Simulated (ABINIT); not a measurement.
TiO2 (C2/c), treated twice.

```
Ti O
1.0
     2.70603   -2.70665    0.00000
     2.70603    2.70666    0.00000
    -2.63353    0.00000    4.79664
Ti O
2 4
Direct
  0.13411 0.86589 0.25000
  0.86589 0.13411 0.75000
  0.33122 0.08876 0.66715
  0.66878 0.91124 0.33285
  0.91124 0.66878 0.83285
  0.08876 0.33122 0.16715
```

The cell and positions are those that the Materials Project relaxed with its own functionals (PBE, PBE+U or r2SCAN), kept fixed. This is not the form that TiO2 usually takes at ambient conditions.

The first (ABINIT, G0W0 on LDA, norm-conserving files, 4×4×2 mesh, 68 bands, screening to 68.6 eV, Godby-Needs plasmon pole) moved the gap on the mesh from 2.00 eV to 3.74 eV.

**Question.** What gap does the second give (ABINIT, G0W0 on LDA, norm-conserving files, 4×4×2 mesh, 131 bands, screening to 123.5 eV, Godby-Needs plasmon pole)?

3.62 eV, that is −0.11 eV from the first. More bands and a higher cutoff deepen the correlation part, unequally for the two edges.

The 4×4×2 mesh is coarse for this cell, which bears on the long-range parts of exchange and screening.

Wall times in the study that this comes from, which may hold more runs than are used here (ABINIT, LDA, TiO2, 6 atoms, cutoff 38 Ha), all on 4 MPI ranks of Arm Neoverse V2, shared host:

| run | k-mesh | bands | screening cutoff | frequencies | wall time |
| --- | --- | --- | --- | --- | --- |
| SCF | 6×6×4 | – | – | – | 2.1 min |
| states at fixed density | 4×4×2 | 419 | – | – | 9.5 min |
| screening | 4×4×2 | 68 | 2.5 Ha | plasmon pole | 34 s |
| G0W0 self-energy | 4×4×2 | 68 | 2.5 Ha | plasmon pole | 8.9 s |
| screening | 4×4×2 | 131 | 4.5 Ha | plasmon pole | 1.9 min |
| G0W0 self-energy | 4×4×2 | 131 | 4.5 Ha | plasmon pole | 28 s |

Each time is that of one step. Some steps read the files of earlier runs, which need not all be listed here.

[Paths, hosts, dates, memory and timing lines, banners, echoed tables and standing remarks are left out of the program output.]

[Logs are printed without paths, hosts, clocks, repeated set-up lines and the standing remarks that a program may print on its own settings, such as how far it seeks lower states.]

[Runs of the session that timed out or met a known fault of the program may be left out.]

[Hosts, paths, dates, database ids (printed as entryN), source tags and the programs' standing remarks are cut or masked in the printed files.]

[G0W0 gaps are taken among the corrected bands and points alone; a level outside them can change the order at an edge.]

[Where the unnamed code stands beside ABINIT at settings called matched, ABINIT's density can come from a denser mesh and the files from another edition; pairs whose starting gaps differed by over 0.03 eV were left out, so agreement reads better than it is.]
